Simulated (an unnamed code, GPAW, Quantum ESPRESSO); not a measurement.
# Bands by layer and vacuum level of the (110) face of bcc Ba (4-atom slab), part 5 of 7

Aim: the bands that angle-resolved photoemission would see on the (110) face of bcc Ba (4-atom slab), and the vacuum level. Spin–orbit coupling is left out of the bands unless a step names it.

unnamed code, Quantum ESPRESSO 7.5 and GPAW 26.7.0; DFT, LDA, plane-wave PAW, default files, scalar-relativistic (the session's first sound run).

So far, work function, upper face (eV): 2.56 in steps 3, 4 and 6.

**8. Quantum ESPRESSO: bands**

Level of this step: DFT, LDA, plane waves, ultrasoft GBRV pseudopotentials, scalar-relativistic (Quantum ESPRESSO).

The bands are solved at chosen points on the fixed potential, and their plane-wave coefficients give each state's share by layer.

bands.in

```
&control
  calculation = 'bands'
  prefix = 'pes'
  outdir = './tmp'
  pseudo_dir = './pp'
  verbosity = 'high'
/
&system
  ibrav = 0
  nat = 4
  ntyp = 1
  ecutwfc = 40.0
  ecutrho = 200.0
  occupations = 'smearing'
  nbnd = 34
  smearing = 'fd'
  degauss = 0.00367
/
&electrons
  conv_thr = 4e-09
  mixing_beta = 0.3
  electron_maxstep = 120
  mixing_mode = 'local-TF'
  diago_full_acc = .true.
/
ATOMIC_SPECIES
Ba 137.3270 ba_lda_v1.uspp.F.UPF
CELL_PARAMETERS angstrom
 4.341385349 -0.000000000 0.000000000
 -5.788513799 4.093097360 0.000000000
 0.000000000 0.000000000 24.634178882
ATOMIC_POSITIONS crystal
Ba -0.000000000 0.000000000 0.703627858
Ba -0.000000000 0.500000000 0.571947320
Ba 0.000000000 0.000000000 0.428052680
Ba -0.000000000 0.500000000 0.296372142
K_POINTS crystal
40
 0.50000000 0.00000000 0.00000000 1
 0.45833333 0.00000000 0.00000000 1
 0.41666667 0.00000000 0.00000000 1
 0.37500000 0.00000000 0.00000000 1
 0.33333333 0.00000000 0.00000000 1
 0.29166667 0.00000000 0.00000000 1
 ! [... 32 more points ...]
 0.05000000 0.05000000 0.00000000 1
 0.02500000 0.02500000 0.00000000 1
```

On the command line:

```sh
OMP_NUM_THREADS=1 mpirun -n 8 pw.x -nk 8 -in bands.in > bands.out
```

What it wrote:

```text
[banner, memory and clock lines left out]
Program PWSCF v.7.5 starts

          URL

     Atomic positions and unit cell read from directory:
     ./tmp/pes.save/

     Message from routine setup:
     using ibrav=0 with symmetry is DISCOURAGED, use correct ibrav instead

     G-vector sticks info

     bravais-lattice index     =            0
     lattice parameter (alat)  =       8.2040  a.u.
     unit-cell volume          =    2954.0314 (a.u.)^3
     number of atoms/cell      =            4
     number of atomic types    =            1
     number of electrons       =        40.00
     number of Kohn-Sham states=           34
     kinetic-energy cutoff     =      40.0000  Ry
     charge density cutoff     =     200.0000  Ry
     Exchange-correlation= SLA  PZ   NOGX NOGC
                           (   1   1   0   0   0   0   0)

     celldm(1)=   8.204029  celldm(2)=   0.000000  celldm(3)=   0.000000
     celldm(4)=   0.000000  celldm(5)=   0.000000  celldm(6)=   0.000000

     crystal axes: (cart. coord. in units of alat)
               a(1) = (   1.000000  -0.000000   0.000000 )
               a(2) = (  -1.333333   0.942809   0.000000 )
               a(3) = (   0.000000   0.000000   5.674267 )

     reciprocal axes: (cart. coord. in units 2 pi/alat)
               b(1) = (  1.000000  1.414214 -0.000000 )
               b(2) = (  0.000000  1.060660 -0.000000 )
               b(3) = ( -0.000000 -0.000000  0.176234 )

     PseudoPot. # 1 for Ba read from file:
     ./pp/ba_lda_v1.uspp.F.UPF
     Pseudo is Ultrasoft + core correction, Zval = 10.0
     Generated by new atomic code, or converted to UPF format
     Using radial grid of  907 points,  7 beta functions with:
                l(1) =   0
                l(2) =   0
                l(3) =   1
                l(4) =   1
                l(5) =   2
                l(6) =   2
                l(7) =   3
     Q(r) pseudized with  6 coefficients,  rinner =    1.700   1.700   1.700
                                                       1.700   1.700   1.700
                                                       1.700

     atomic species   valence    mass     pseudopotential
     Ba               10.00   137.32700     Ba( 1.00)

      4 Sym. Ops., with inversion, found ( 2 have fractional translation)

                                    s                        frac. trans.

      isym =  1     identity

 cryst.   s( 1) = (     1          0          0      )
                  (     0          1          0      )
                  (     0          0          1      )

 cart.    s( 1) = (  1.0000000  0.0000000  0.0000000 )
                  (  0.0000000  1.0000000  0.0000000 )
                  (  0.0000000  0.0000000  1.0000000 )

      isym =  2     180 deg rotation - cart. axis [0,0,1]

 cryst.   s( 2) = (    -1          0          0      )
                  (     0         -1          0      )
                  (     0          0          1      )

 cart.    s( 2) = ( -1.0000000 -0.0000000  0.0000000 )
                  (  0.0000000 -1.0000000  0.0000000 )
                  (  0.0000000  0.0000000  1.0000000 )

      isym =  3     inversion

 cryst.   s( 3) = (    -1          0          0      )    f =(  0.0000000 )
                  (     0         -1          0      )       ( -0.5000000 )
                  (     0          0         -1      )       (  0.0000000 )

 cart.    s( 3) = ( -1.0000000 -0.0000000  0.0000000 )    f =(  0.6666667 )
                  (  0.0000000 -1.0000000  0.0000000 )       ( -0.4714045 )
                  (  0.0000000  0.0000000 -1.0000000 )       (  0.0000000 )

      isym =  4     inv. 180 deg rotation - cart. axis [0,0,1]

 cryst.   s( 4) = (     1          0          0      )    f =( -0.0000000 )
                  (     0          1          0      )       (  0.5000000 )
                  (     0          0         -1      )       (  0.0000000 )

 cart.    s( 4) = (  1.0000000  0.0000000  0.0000000 )    f =( -0.6666667 )
                  (  0.0000000  1.0000000  0.0000000 )       (  0.4714045 )
                  (  0.0000000  0.0000000 -1.0000000 )       (  0.0000000 )

   Cartesian axes

     site n.     atom                  positions (alat units)
         1        Ba     tau(   1) = (   0.0000000   0.0000000   3.9925722  )
         2        Ba     tau(   2) = (  -0.6666667   0.4714045   3.2453817  )
         3        Ba     tau(   3) = (   0.0000000   0.0000000   2.4288851  )
         4        Ba     tau(   4) = (  -0.6666667   0.4714045   1.6816946  )

   Crystallographic axes

     site n.     atom                  positions (cryst. coord.)
         1        Ba     tau(   1) = (  0.0000000  0.0000000  0.7036279  )
         2        Ba     tau(   2) = ( -0.0000000  0.5000000  0.5719473  )
         3        Ba     tau(   3) = (  0.0000000  0.0000000  0.4280527  )
         4        Ba     tau(   4) = ( -0.0000000  0.5000000  0.2963721  )

     number of k points=    40  Fermi-Dirac smearing, width (Ry)=  0.0037
                       cart. coord. in units 2pi/alat
        k(    1) = (   0.5000000   0.7071068   0.0000000), wk =   0.0500000
        k(    2) = (   0.4583333   0.6481812   0.0000000), wk =   0.0500000
        k(    3) = (   0.4166667   0.5892557   0.0000000), wk =   0.0500000
        k(    4) = (   0.3750000   0.5303301   0.0000000), wk =   0.0500000
        k(    5) = (   0.3333333   0.4714045   0.0000000), wk =   0.0500000
        k(    6) = (   0.2916667   0.4124790   0.0000000), wk =   0.0500000
        k(    7) = (   0.2500000   0.3535534   0.0000000), wk =   0.0500000
        k(    8) = (   0.2083333   0.2946278   0.0000000), wk =   0.0500000
        k(    9) = (   0.1666667   0.2357023   0.0000000), wk =   0.0500000
        k(   10) = (   0.1250000   0.1767767   0.0000000), wk =   0.0500000
        k(   11) = (   0.0833333   0.1178511   0.0000000), wk =   0.0500000
        k(   12) = (   0.0416667   0.0589256   0.0000000), wk =   0.0500000
        k(   13) = (   0.0000000   0.0000000   0.0000000), wk =   0.0500000
        k(   14) = (   0.0000000   0.0662913   0.0000000), wk =   0.0500000
        k(   15) = (   0.0000000   0.1325825   0.0000000), wk =   0.0500000
        k(   16) = (   0.0000000   0.1988738   0.0000000), wk =   0.0500000
[...]
cryst. coord.
[...]
k(   33) = (   0.2000000   0.2000000   0.0000000), wk =   0.0500000
        k(   34) = (   0.1750000   0.1750000   0.0000000), wk =   0.0500000
        k(   35) = (   0.1500000   0.1500000   0.0000000), wk =   0.0500000
        k(   36) = (   0.1250000   0.1250000   0.0000000), wk =   0.0500000
        k(   37) = (   0.1000000   0.1000000   0.0000000), wk =   0.0500000
        k(   38) = (   0.0750000   0.0750000   0.0000000), wk =   0.0500000
        k(   39) = (   0.0500000   0.0500000   0.0000000), wk =   0.0500000
        k(   40) = (   0.0250000   0.0250000   0.0000000), wk =   0.0500000

     Dense  grid:   141211 G-vectors     FFT dimensions: (  40,  64, 216)

     Smooth grid:   100971 G-vectors     FFT dimensions: (  36,  54, 192)

     Check: negative core charge=   -0.000001

     The potential is recalculated from file :
     ./tmp/pes.save/charge-density

     negative rho (up, down):  3.667E-01 0.000E+00
     Starting wfcs are   52 randomized atomic wfcs

     Band Structure Calculation
     Davidson diagonalization with overlap

     Computing kpt #:     1  of     5 on this pool

     Computing kpt #:     2  of     5 on this pool

     Computing kpt #:     3  of     5 on this pool

     Computing kpt #:     4  of     5 on this pool

     Computing kpt #:     5  of     5 on this pool

     ethr =  1.00E-11,  avg # of iterations = 63.5

     End of band structure calculation

          k = 0.5000 0.7071 0.0000 ( 12676 PWs)   bands (ev):

   -26.8795 -26.8794 -26.4782 -26.4619 -12.1883 -12.1867 -12.0896 -12.0806
   -12.0408 -12.0372 -11.8357 -11.7652 -11.6913 -11.6505 -11.6068 -11.4970
     1.4625   1.7149   1.8297   1.8663   1.9343   2.1770   2.8938   2.9459
     3.4388   3.6834   3.8662   4.2086   4.2827   4.6400   5.1029   5.1995
     5.8465   6.1030

          k = 0.4583 0.6482 0.0000 ( 12688 PWs)   bands (ev):

   -26.8799 -26.8799 -26.4783 -26.4627 -12.1812 -12.1797 -12.0896 -12.0834
   -12.0440 -12.0425 -11.8286 -11.7591 -11.6922 -11.6587 -11.5982 -11.4992
     1.5313   1.7668   1.8616   1.9299   1.9939   2.1982   2.8955   2.9096
     3.2902   3.6605   3.8217   4.0747   4.3119   4.6328   5.1373   5.4732
     5.5265   6.0598

          k = 0.4167 0.5893 0.0000 ( 12620 PWs)   bands (ev):

   -26.8811 -26.8811 -26.4789 -26.4652 -12.1604 -12.1591 -12.0908 -12.0901
   -12.0563 -12.0528 -11.8076 -11.7412 -11.6943 -11.6730 -11.5820 -11.5053
     1.7277   1.8995   1.9563   2.1104   2.1544   2.2588   2.8272   2.8962
     3.0297   3.5965   3.6701   3.7068   4.3087   4.7347   5.2224   5.3605
     5.5886   5.8214

          k = 0.3750 0.5303 0.0000 ( 12646 PWs)   bands (ev):

   -26.8832 -26.8832 -26.4799 -26.4692 -12.1274 -12.1264 -12.1005 -12.0924
   -12.0731 -12.0640 -11.7742 -11.7128 -11.6971 -11.6839 -11.5656 -11.5144
     2.0142   2.0349   2.1091   2.3365   2.3487   2.3621   2.7550   2.8321
     2.8852   3.2984   3.5085   3.5672   4.0436   4.8331   5.1843   5.2300
     5.5044   5.5220

          k = 0.3333 0.4714 0.0000 ( 12598 PWs)   bands (ev):

[...]
5.2991   5.4553

          k = 0.2917 0.4125 0.0000 ( 12576 PWs)   bands (ev):

[...]
5.3294   5.4112

          k = 0.2500 0.3536 0.0000 ( 12620 PWs)   bands (ev):

[...]
5.4560   5.6040

          k = 0.2083 0.2946 0.0000 ( 12589 PWs)   bands (ev):

[...]
5.3754   5.5452

          k = 0.1667 0.2357 0.0000 ( 12613 PWs)   bands (ev):

[...]
5.0553   5.4558

          k = 0.1250 0.1768 0.0000 ( 12619 PWs)   bands (ev):

[...]
5.0743   5.1880

          k = 0.0833 0.1179 0.0000 ( 12649 PWs)   bands (ev):

[...]
4.9493   5.1459

          k = 0.0417 0.0589 0.0000 ( 12661 PWs)   bands (ev):

[...]
5.0147   5.2605

          k = 0.0000 0.0000 0.0000 ( 12641 PWs)   bands (ev):

[...]
4.9715   5.2431

          k = 0.0000 0.0663 0.0000 ( 12660 PWs)   bands (ev):

[...]
4.8951   5.1456

          k = 0.0000 0.1326 0.0000 ( 12651 PWs)   bands (ev):

[...]
4.8256   5.0392

          k = 0.0000 0.1989 0.0000 ( 12645 PWs)   bands (ev):

[...]
4.8812   4.9810

[...]
k = 0.2000 0.4950 0.0000 ( 12604 PWs)   bands (ev):

[...]
5.2716   5.4621

          k = 0.1750 0.4331 0.0000 ( 12595 PWs)   bands (ev):

[...]
5.3193   5.5757

          k = 0.1500 0.3712 0.0000 ( 12615 PWs)   bands (ev):

[...]
5.4989   5.6064

          k = 0.1250 0.3094 0.0000 ( 12611 PWs)   bands (ev):

[...]
5.2793   5.5616

          k = 0.1000 0.2475 0.0000 ( 12627 PWs)   bands (ev):

[...]
5.0237   5.3317

          k = 0.0750 0.1856 0.0000 ( 12629 PWs)   bands (ev):

[...]
5.0804   5.1637

          k = 0.0500 0.1237 0.0000 ( 12646 PWs)   bands (ev):

   -26.9143 -26.9143 -26.5149 -26.4951 -12.1795 -12.1660 -11.9205 -11.9087
   -11.8075 -11.8074 -11.7070 -11.5648 -11.4947 -11.4762 -11.4354 -11.4287
    -0.1259   0.3154   0.9969   1.4765   2.7133   2.7407   2.8028   2.9130
     3.3708   3.4327   3.6265   3.8566   4.0174   4.0788   4.5904   4.8898
     5.0197   5.0756

          k = 0.0250 0.0619 0.0000 ( 12657 PWs)   bands (ev):

   -26.9166 -26.9165 -26.5177 -26.4963 -12.1893 -12.1695 -11.8860 -11.8834
   -11.7916 -11.7916 -11.7181 -11.5400 -11.5018 -11.4580 -11.4177 -11.4151
    -0.2902   0.1614   0.8495   1.3077   2.6873   2.7232   2.8438   2.9773
     3.4642   3.5372   3.7921   3.9626   4.0454   4.0957   4.5030   4.7213
     4.9887   5.2318

     XML data file, pseudopotentials, collected wavefunctions

```

A(k,E), total over k along the path and E. Zero: Fermi level.

Ten even steps from '_' (0.0 eV⁻¹) to '@' (9.2 eV⁻¹), each cell a mean:
```
::::==--::====--==**==----==----++++::--==::--++--==++++----
--::..::------==--..::----------++++==::..::::::====::..----
==::::..::==**##**==::......::==--::==------==++##**++--....
--====++++++++==++**====++==--================++====++++====
==++**####**++++++**@@@@@@@@@@++======##@@@@##++++++**%%@@@@
..--%%%%**==----------::::::==**====****======----------::::
**##++--::..______..::::..::--==++******==::::________::::..
==::__..::........::::==**++==::::--::..::::::......::::--++
________....::::::..::..______......______::::..::::..::::__
__________::......::..______________________::........::____
__________..::::::..__________________________::::::::______
____________......______________________________....________
____________________________________________________________
____________________________________________________________
____________________________________________________________
____________________________________________________________
____________________________________________________________
____________________________________________________________
____________________________________________________________
____________________________________________________________
____________________________________________________________
____________________________________________________________
```
Columns: k along the path (Å⁻¹) from 0 to 4.72 (not evenly spaced); rows upwards: E (eV) from -7.7 to 2.86.

Peaks of A(k,E) at the labelled points: for each region the eleven nearest the zero at most, each over 6 % of that point's highest, and the highest may be left out; weight and spread sum the levels within three half widths or 0.3 eV, so near peaks share levels. Peaks of the spectral function, the first 40 of 118 rows:

| point | weight on | E (eV) | A (1/eV) | weight near the peak | rms spread of levels (eV) |
| --- | --- | --- | --- | --- | --- |
| (½,0) | total | -0.78 | 4.297 | 2 | 0.126 |
| (½,0) | total | -0.4 | 9.749 | 4 | 0.08 |
| (½,0) | total | -0.1 | 4.617 | 3 | 0.133 |
| (½,0) | total | 0.66 | 6.412 | 2 | 0.026 |
| (½,0) | total | 1.18 | 4.267 | 2 | 0.122 |
| (½,0) | total | 1.42 | 4.799 | 3 | 0.175 |
| (½,0) | total | 1.6 | 4.746 | 2 | 0.091 |
| (½,0) | total | 1.98 | 6.307 | 2 | 0.037 |
| (½,0) | total | 2.38 | 4.008 | 1 | 0 |
| (½,0) | top | -0.78 | 0.986 | 0.565 | 0.122 |
| (½,0) | top | -0.4 | 2.207 | 1.006 | 0.09 |
| (½,0) | top | -0.1 | 1.372 | 0.791 | 0.133 |
| (½,0) | top | 0.66 | 1.358 | 0.407 | 0.026 |
| (½,0) | top | 1.18 | 1.453 | 0.769 | 0.121 |
| (½,0) | top | 1.42 | 1.911 | 1.14 | 0.169 |
| (½,0) | top | 1.6 | 1.752 | 0.801 | 0.091 |
| (½,0) | top | 1.98 | 2.012 | 0.637 | 0.037 |
| (½,0) | top | 2.38 | 1.144 | 0.278 | 0 |
| (½,0) | middle | -0.8 | 1.065 | 0.397 | 0.118 |
| (½,0) | middle | -0.42 | 2.279 | 0.848 | 0.064 |
| (½,0) | middle | 0.66 | 2.267 | 0.74 | 0.026 |
| (½,0) | middle | 1.18 | 0.42 | 0.116 | 0.114 |
| (½,0) | middle | 1.6 | 0.531 | 0.142 | 0.08 |
| (½,0) | middle | 1.98 | 1.393 | 0.45 | 0.037 |
| (½,0) | middle | 2.38 | 1.253 | 0.345 | 0 |
| (½,0) | middle | 2.86 | 0.953 | 0.318 | 0.046 |
| Γ | total | -2.6 | 3.385 | 1 | 0 |
| Γ | total | -2.16 | 3.44 | 1 | 0 |
| Γ | total | -1.46 | 3.481 | 1 | 0 |
| Γ | total | -1.02 | 3.441 | 1 | 0 |
| Γ | total | 0.44 | 7.582 | 3 | 0.079 |
| Γ | total | 1.28 | 6.579 | 2 | 0.037 |
| Γ | total | 1.74 | 9.38 | 4 | 0.091 |
| Γ | total | 2.22 | 4.949 | 2 | 0.083 |
| Γ | total | 2.38 | 4.839 | 2 | 0.083 |
| Γ | total | 2.72 | 4.145 | 2 | 0.136 |
| Γ | top | -2.6 | 0.684 | 0.192 | 0 |
| Γ | top | -2.16 | 1.266 | 0.38 | 0 |
| Γ | top | -1.46 | 1.071 | 0.315 | 0 |
| Γ | top | -1.02 | 0.524 | 0.138 | 0 |

Levels are drawn here with a half width of 0.1 eV, so heights of A(k,E) don't compare between steps with other widths.

(Continued in part 6 of 7.)

[Logs are printed without paths, hosts, clocks, repeated set-up lines and the standing remarks that a program may print on its own settings, such as how far it seeks lower states.]

[Hosts, paths, dates, database ids (printed as entryN), source tags and the programs' standing remarks are cut or masked in the printed files.]

[Maps of the electrostatic potential energy from the unnamed code leave out the sawtooth potential of an applied field or a dipole correction, so their vacuum need not be flat; work functions include it.]
